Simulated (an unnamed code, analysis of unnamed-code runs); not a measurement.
# Capture and optical transitions at V_O (F centre) in MgO (Fm-3m) (+1/0)

Aim: the energy curves of two charge states of V_O (F centre) in MgO (Fm-3m) along the line between their structures, and what follows for transitions and capture. Model: a cell of 54 host atoms with 1 O taken out, both states relaxed beforehand.

Main program and level: unnamed code; plane-wave PAW DFT, PBEsol; two charge states of a defect supercell on the line between their minima, with what follows for optical transitions and capture.

This is a report of a sequence of runs, with most program output left out.

**1. The starting structure**

The cell holds 53 atoms: 27 Mg and 26 O. Its edges and angles: a = 8.940 Å, b = 8.940 Å, c = 8.940 Å, α = 60.0°, β = 60.0°, γ = 60.0°. It derives from MgO (space group Fm-3m). Nearest the centre at fractional (0.500, 0.500, 0.500): Mg34 at 2.13 Å, Mg32 at 2.13 Å, Mg50 at 2.13 Å, Mg28 at 2.13 Å, Mg46 at 2.14 Å, Mg44 at 2.14 Å, O16 at 2.98 Å, O33 at 2.98 Å.

Known beforehand: the electronic dielectric constant, 3.25, and the static one, 10.37, from a response run on this crystal (DFPT, PBEsol) at that run's own cell.

The cell's shortest repeat is 8.9 Å.

Found beforehand by place-levels on the two relaxed states: the level (+1/0) lies 2.05 eV above the valence top of a gap of 4.57 eV (PBEsol).

**2. Charge 0 at its own minimum**

This point is the zero of the line: the relaxed structure of the state that holds the electron.

cc1.q0.l0/input.yaml

```yaml
crystal:
  lattice:
    - [0.0, 6.3216057, 6.3216057]
    - [6.3216057, 0.0, 6.3216057]
    - [6.3216057, 6.3216057, 0.0]
  atoms:
    - { symbol: Mg, position: [0.00044125234, -0.00076112947, 0.00014844981] }
    - { symbol: O, position: [0.16702137321, 0.16581006495, 0.16673290939] }
    - { symbol: Mg, position: [0.00044352918, -0.00076382831, 0.3333513057] }
    - { symbol: O, position: [0.1670189473, 0.1658100674, 0.50042254859] }
    - { symbol: Mg, position: [0.00043842308, -0.00076950506, 0.66694722064] }
    - { symbol: O, position: [0.1668678598, 0.16566041569, 0.83372932498] }
    - { symbol: Mg, position: [0.00044115947, 0.33244059794, 0.00014817381] }
    - { symbol: O, position: [0.16702268406, 0.4994996936, 0.16672656614] }
    - { symbol: Mg, position: [0.00047414834, 0.33255592965, 0.33347187618] }
    - { symbol: O, position: [0.16658853906, 0.49923049698, 0.50014944321] }
    - { symbol: Mg, position: [0.00044576105, 0.33244298319, 0.66693884833] }
    - { symbol: O, position: [0.1665895098, 0.49923131826, 0.83400495395] }
    - { symbol: Mg, position: [0.00045394008, 0.66601948139, 0.00014684998] }
    - { symbol: O, position: [0.16686944453, 0.83280480833, 0.16657876603] }
    - { symbol: Mg, position: [0.00044182437, 0.66603175921, 0.33335471912] }
    - { symbol: O, position: [0.16659465903, 0.83307835389, 0.50015171034] }
    - { symbol: Mg, position: [0.00042561475, 0.66590498914, 0.66682104036] }
    - { symbol: O, position: [0.16687265064, 0.83280296526, 0.83372290402] }
    - { symbol: Mg, position: [0.33364993135, -0.00076532414, 0.00015587302] }
    - { symbol: O, position: [0.5007145902, 0.1658110945, 0.16672797973] }
    - { symbol: Mg, position: [0.33376724966, -0.00073992487, 0.33347679673] }
    - { symbol: O, position: [0.50044270545, 0.16537993011, 0.50015399973] }
    - { symbol: Mg, position: [0.33364754483, -0.00076486079, 0.66694877423] }
    - { symbol: O, position: [0.50044077352, 0.16538110074, 0.83400924496] }
    - { symbol: Mg, position: [0.33377015928, 0.3325564004, 0.00017550473] }
    - { symbol: O, position: [0.50044537619, 0.49923070545, 0.16629361857] }
    - { symbol: Mg, position: [0.33376991239, 0.33255416356, 0.33347453498] }
    - { symbol: Mg, position: [0.33185118164, 0.3306392969, 0.6687472894] }
    - { symbol: O, position: [0.50044610057, 0.49923356151, 0.83399575457] }
    - { symbol: Mg, position: [0.33364791179, 0.66602963759, 0.00015198931] }
    - { symbol: O, position: [0.50044539579, 0.83308675601, 0.16629706379] }
    - { symbol: Mg, position: [0.33185508379, 0.66782124203, 0.33155334446] }
    - { symbol: O, position: [0.50044365195, 0.83309063547, 0.50015248113] }
    - { symbol: Mg, position: [0.33185678045, 0.66783648239, 0.66873803594] }
    - { symbol: O, position: [0.50017430544, 0.83265558519, 0.83357526989] }
    - { symbol: Mg, position: [0.66723973359, -0.00077100329, 0.00015790989] }
    - { symbol: O, position: [0.8340150325, 0.16565957711, 0.16657983319] }
    - { symbol: Mg, position: [0.66723314157, -0.00075975304, 0.33335882932] }
    - { symbol: O, position: [0.83429414514, 0.16537613325, 0.50015314044] }
    - { symbol: Mg, position: [0.66711676288, -0.00079119405, 0.66682829682] }
    - { symbol: O, position: [0.834017071, 0.16565609658, 0.83372296186] }
    - { symbol: Mg, position: [0.66723895747, 0.33244028707, 0.00014666885] }
    - { symbol: O, position: [0.8342922176, 0.49923154407, 0.16629895611] }
    - { symbol: Mg, position: [0.66903652998, 0.33064133302, 0.33155253816] }
    - { symbol: O, position: [0.83429067726, 0.49923581316, 0.50015104189] }
    - { symbol: Mg, position: [0.6690458852, 0.33063535107, 0.66875031285] }
    - { symbol: O, position: [0.83386303928, 0.4989637266, 0.83357298443] }
    - { symbol: Mg, position: [0.66711981254, 0.66591058045, 0.00012142892] }
    - { symbol: O, position: [0.8340170985, 0.8328047973, 0.16658040609] }
    - { symbol: Mg, position: [0.66904140303, 0.66783283351, 0.33155174857] }
    - { symbol: O, position: [0.83386458109, 0.83265335725, 0.49988603484] }
    - { symbol: Mg, position: [0.66712317405, 0.66591749257, 0.6668222415] }
    - { symbol: O, position: [0.83386534251, 0.8326533097, 0.83357249653] }
  host:
    repeats: [3, 3, 3]
    atoms:
      - { symbol: Mg, position: [0.0, 0.0, 0.0] }
      - { symbol: O, position: [0.5, 0.5, 0.5] }
basis:
  ecutwfc: 420
  xc_grid: 2
hamiltonian:
  xc: pbesol
kpoints:
  mp_grid: { grid: [1, 1, 1] }
scf:
  occupations: { method: fermi_dirac, width: 0.01 }
  max_iter: 80
output:
  forces: true
  charged_corrections:
    epsilon: 3.25
    static_epsilon: 10.37
    defect_position: [0.5, 0.5, 0.5]
  eigenvalues: true
checkpoint:
  read: "../q0.relax_smeared.run"
  write: "../cc1.q0.l0.run"
  compress: false
  write_wavefunctions: false
  write_every: 100000
```

On the command line:

```bash
$ dft run input.yaml --threads 4 --pin off --max-ram 7536MiB --backend cpu --events-out ev --progress --plain --runs-dir out
```

Wall time 2 s (4 threads of Intel Xeon Platinum 8488C (Sapphire Rapids), shared host); peak memory 0.72 GiB.

**3. Points between and beyond the minima**

To see how much energy the lattice takes up, both states are solved on one line of structures that joins their minima and runs past them.

Structures on the straight line R(λ) = R₀ + λ (R₁ − R₀), with the centre of mass held: λ = 0 is the minimum of charge 0, λ = 1 that of charge +1. Each run starts from a saved state.

One of them, charge +1, moment 1, at λ = -1:

The input cc1.qp1_M1.lm1/input.yaml repeats cc1.q0.l0/input.yaml but for the atoms, which stand at λ = -1, and these sections:

```yaml
total_charge: 1
magnetization:
  spin_polarized: true
  initial_magnetization: 1
  spin_locking: { lock_magnetization: hard }
output:
  forces: true
  charged_corrections:
    epsilon: 3.25
    static_epsilon: 10.37
    defect_position: [0.5, 0.5, 0.5]
checkpoint:
  read: "../qp1_M1.relax_smeared.run"
  write: "../cc1.qp1_M1.lm1.run"
  compress: false
  write_wavefunctions: false
  write_every: 100000
```

It took 7.5 s on 4 threads; peak memory 1 GiB; 23 s of CPU time.

One of them, charge 0, at λ = -1:

The input cc1.q0.lm1/input.yaml has the atoms of cc1.qp1_M1.lm1/input.yaml; these sections differ:

```yaml
checkpoint:
  read: "../q0.relax_smeared.run"
  write: "../cc1.q0.lm1.run"
  compress: false
  write_wavefunctions: false
  write_every: 100000
```

Left out against it: total_charge and magnetization.

Elapsed: 3.6 s, on 4 threads; peak memory 0.75 GiB; 10 s of CPU time.

All points, each state counted from its own lowest energy (eV):

| λ | Q (amu½ Å) | charge +1, moment 1 | charge 0 |
| --- | --- | --- | --- |
| -1 | -1.071 | 1.9201 | 0.4507 |
| -0.5 | -0.536 | 1.0776 | 0.1105 |
| 0 | 0.000 | 0.4777 | 0.0000 |
| 0.25 | 0.268 | 0.2683 | 0.0266 |
| 0.5 | 0.536 | 0.1190 | 0.1052 |
| 0.75 | 0.803 | 0.0297 | 0.2335 |
| 1 | 1.071 | 0.0000 | 0.4094 |
| 1.5 | 1.607 | 0.1181 | 0.8951 |
| 2 | 2.142 | 0.4695 | 1.5463 |

The 18 points took 94 s together, 4.6 s each at the median.

On a common scale the upper curve is charge +1 with an electron at the conduction bottom, so its minimum is set 2.52 eV (gap less level) over that of charge 0.

**4. The curves put together**

Each curve is fitted by a parabola E = ½ Ω² Q² through its own minimum; ħΩ is the phonon energy of the one effective mode and S = relaxation energy / ħΩ its Huang–Rhys factor.

ΔQ = 1.071 amu½ Å, ΔR = 0.226 Å, so the mode's mass is 22.4 amu.

| state | ħΩ (meV) | relaxation energy (eV) | S | largest miss of the parabola (meV) |
| --- | --- | --- | --- | --- |
| charge +1, moment 1 | 59.1 | 0.478 | 8.08 | 9.7 |
| charge 0 | 53.5 | 0.409 | 7.65 | 57.4 |

The fit is rough: for the lower state it misses by up to 57 meV, the two points next to the minimum give ħΩ = 57 meV, and relaxation energy and ΔQ alone give 55 meV.

Move from the lower to the upper state's minimum by atom:

| atom | x (Å) | y (Å) | z (Å) | size |
| --- | --- | --- | --- | --- |
| Mg28 | 0.0000 | 0.0000 | -0.0810 | 0.0810 |
| Mg32 | 0.0000 | -0.0810 | 0.0000 | 0.0810 |
| Mg44 | -0.0810 | 0.0000 | 0.0000 | 0.0810 |
| Mg34 | 0.0810 | 0.0000 | 0.0000 | 0.0810 |
| Mg50 | 0.0000 | 0.0000 | 0.0810 | 0.0810 |
| Mg46 | 0.0000 | 0.0810 | 0.0000 | 0.0810 |
| O33 | -0.0220 | 0.0000 | -0.0210 | 0.0304 |
| O26 | 0.0220 | 0.0220 | 0.0000 | 0.0311 |
| O10 | 0.0000 | 0.0220 | 0.0220 | 0.0311 |
| O24 | 0.0000 | -0.0210 | 0.0220 | 0.0304 |
| O12 | -0.0210 | 0.0000 | 0.0210 | 0.0297 |
| O39 | 0.0210 | -0.0210 | 0.0000 | 0.0297 |

**5. Vertical changes of charge, corrected**

In an optical transition the ions can't follow, so only the electrons screen the change of charge; place-levels corrects the end points with that in mind.

cc1.vertical.yaml

```yaml
host:
  run: host.point.run
states: [qp1_M1.point.run, q0.point.run]
geometry_from:
  qp1_M1.point.run: qp1_M1.relax_smeared.run
  q0.point.run: q0.relax_smeared.run
  cc1.qp1_M1.l1.run: qp1_M1.relax_smeared.run
  cc1.q0.l0.run: q0.relax_smeared.run
chemical_potentials:
  O:
    energy: -558.282649
    dataset: "<sha256 of the dataset>"
epsilon: 3.25
static_epsilon: 10.37
vertical:
  - { from: cc1.qp1_M1.l1.run, to: cc1.q0.l1.run, alignment: { sites: { defect_position: [0.5, 0.5, 0.5] } } }
  - { from: cc1.q0.l0.run, to: cc1.qp1_M1.l0.run, alignment: { sites: { defect_position: [0.5, 0.5, 0.5] } } }
```

On the command line:

```bash
$ dft place-levels cc1.vertical.yaml -- --threads 4 --pin off --max-ram 7536MiB
```

Run time: 0.34 s. Hardware: 4 threads.

Vertical changes of charge, corrected (eV). The first two columns give the cost with the electron taken from or given to that edge; the vertical level is the first column, with its sign turned where an electron leaves. One-particle levels count from the valence top, with their correction in brackets; a star marks one that the program finds not clear of the host's bands.

| charges | cost, electron at the valence top | cost, electron at the conduction bottom | correction | one-particle level, first charge | second charge |
| --- | --- | --- | --- | --- | --- |
| +1 to 0 | 2.95 | -1.62 | 0.39 | 2.33 (-0.32) | 3.75 (+1.11) |
| 0 to +1 | -1.07 | 3.50 | 0.61 | 2.01 (+0.13) | 0.32 (-1.35) |

**6. Orbitals for the electron–phonon coupling**

The coupling needs overlaps of orbitals at neighbouring structures, which the program takes from norm-conserving runs with a tight threshold. They are made at the minimum of charge 0, the less charged state, and at four steps along the line, two short and two twice as long. The cutoff is set under the files' recommended 1143 eV to save time; its effect on the coupling is not tested here.

The input cc1.nc0/input.yaml has the atoms of cc1.q0.l0/input.yaml; these sections differ:

```yaml
crystal:
  symmetry: { detect: false }
basis:
  xc_grid: 2
  ecutwfc: 820
hamiltonian:
  xc: pbesol
  pseudopotentials: { kind: nc }
scf:
  occupations: { method: fermi_dirac, width: 0.01 }
  max_iter: 120
  lower_state_search: "off"
  n_extra_bands: 74
  convergence: { dr2_threshold: "1.0e-12 eV" }
output:
  orbitals: { bands: [v30, c30], seedname: "../cc1.nc0" }
  eigenstates: { localisation: true }
checkpoint:
  write: "../cc1.nc0.run"
  compress: false
  write_wavefunctions: true
  write_every: 100000
```

Left out against it: crystal.host.

On the command line:

```bash
$ dft run input.yaml --threads 4 --pin off --max-ram 7536MiB --backend cpu --events-out ev --progress --plain --runs-dir out
```

The job ended after 12 s (4 threads; peak memory 1.4 GiB).

Levels next to the filling edge (bands from 0):

| spin | band | energy (eV) | occupation | spread over (atoms) |
| --- | --- | --- | --- | --- |
| both | 207 | 7.359 | 2.00 | 15.2 |
| both | 208 | 7.359 | 2.00 | 15.2 |
| both | 209 | 7.785 | 2.00 | 27.4 |
| both | 210 | 7.785 | 2.00 | 27.4 |
| both | 211 | 7.785 | 2.00 | 27.5 |
| both | 212 | 9.901 | 2.00 | 13.0 |
| both | 213 | 12.958 | 0.00 | 51.6 |
| both | 214 | 14.650 | 0.00 | 18.6 |
| both | 215 | 14.651 | 0.00 | 17.7 |
| both | 216 | 14.651 | 0.00 | 18.4 |
| both | 217 | 15.376 | 0.00 | 36.2 |

The displaced runs:

| Q (amu½ Å) | outcome | energy less the first (meV) | time |
| --- | --- | --- | --- |
| -0.3974 | converged | 62.13 | 11 s |
| -0.1987 | converged | 15.67 | 11 s |
| 0.1987 | converged | 14.34 | 12 s |
| 0.3974 | converged | 57.84 | 14 s |

**7. The coupling**

The slope of the matrix element between the defect level and the band-edge states, along the line, is the coupling that drives capture.

cc1.yaml

```yaml
reference: cc1.nc0.orbitals
displaced: [cc1.nc1.orbitals, cc1.nc2.orbitals, cc1.nc3.orbitals, cc1.nc4.orbitals]
states: [v8, c8]
```

On the command line:

```bash
$ dft overlap-orbitals cc1.yaml
```

It took 0.24 s on 4 threads.

W = d⟨defect|H|band⟩/dQ in eV amu⁻½ Å⁻¹, root mean square over the states named: the first spread-out states under and over the defect level, with partners within 0.06 eV, five at most; they need not be the host's band edges:

| carrier | spin | defect level | edge states | \|W\| | \|W\| with the projectors' correction | fit error | slope of the defect level (same unit) |
| --- | --- | --- | --- | --- | --- | --- | --- |
| hole | both | v1 | v2 v3 v4 | 1.1e-5 | 1.2e-5 | 2.7e-8 | 0.808 |
| electron | both | v1 | c1 | 0.283 | 0.285 | 8.3e-4 | 0.808 |

(Part 1 of 2 ends here.)

[Logs are printed without paths, hosts, clocks, repeated set-up lines and the standing remarks that a program may print on its own settings, such as how far it seeks lower states.]

[Hosts, paths, dates, database ids (printed as entryN), source tags and the programs' standing remarks are cut or masked in the printed files.]

[For some hosts the program warned that the k-mesh of the response run may be too coarse for force constants and the static dielectric constant; such warnings are not shown here.]
